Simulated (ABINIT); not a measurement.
An input for ABINIT 10.8.3 (In2S3 (R-3c)):

```
acell 3*1.0 Angstrom
rprim 
  3.280500000020 1.893997558088 5.856666666700
  -3.280500000020 1.893997558088 5.856666666700
  0.000000000000 -3.787995116177 5.856666666700
ntypat 2
znucl 49 16
natom 10
typat 1 1 1 1 2 2 2 2 2 2
xred 
  0.355000000000 0.355000000000 0.355000000000
  0.145000000000 0.145000000000 0.145000000000
  0.645000000000 0.645000000000 0.645000000000
  0.855000000000 0.855000000000 0.855000000000
  0.560000000000 0.940000000000 0.250000000000
  0.250000000000 0.560000000000 0.940000000000
  0.940000000000 0.250000000000 0.560000000000
  0.440000000000 0.060000000000 0.750000000000
  0.750000000000 0.440000000000 0.060000000000
  0.060000000000 0.750000000000 0.440000000000
pp_dirpath "pseudos"
pseudos "In.upf, S.upf"
ecut 33
ngkpt 4 4 4
nshiftk 1
shiftk 0 0 0
kptopt 1
chksymbreak 0
nband 69
occopt 1
tolvrs 1e-10
nstep 60
prtwf 0
optforces 0
optstress 0
indata_prefix "in"
outdata_prefix "out"
tmpdata_prefix "tmp"
```

```sh
OMP_NUM_THREADS=1 mpirun -n 8 abinit run.abi > log
```

**Question.** Estimate wall time and host memory on 8 MPI ranks of AMD EPYC 9R45, shared host.

It took 90 s; on shared hardware allow 45 s to 3 min. Peak host memory was 1.6 GiB.

[Paths, hosts, dates, memory and timing lines, banners, echoed tables and standing remarks are left out of the program output.]

[Logs are printed without paths, hosts, clocks, repeated set-up lines and the standing remarks that a program may print on its own settings, such as how far it seeks lower states.]

[Runs of the session that timed out or met a known fault of the program may be left out.]

[Hosts, paths, dates, database ids (printed as entryN), source tags and the programs' standing remarks are cut or masked in the printed files.]

[G0W0 gaps are taken among the corrected bands and points alone; a level outside them can change the order at an edge.]

[Where the unnamed code stands beside ABINIT at settings called matched, ABINIT's density can come from a denser mesh and the files from another edition; pairs whose starting gaps differed by over 0.03 eV were left out, so agreement reads better than it is.]
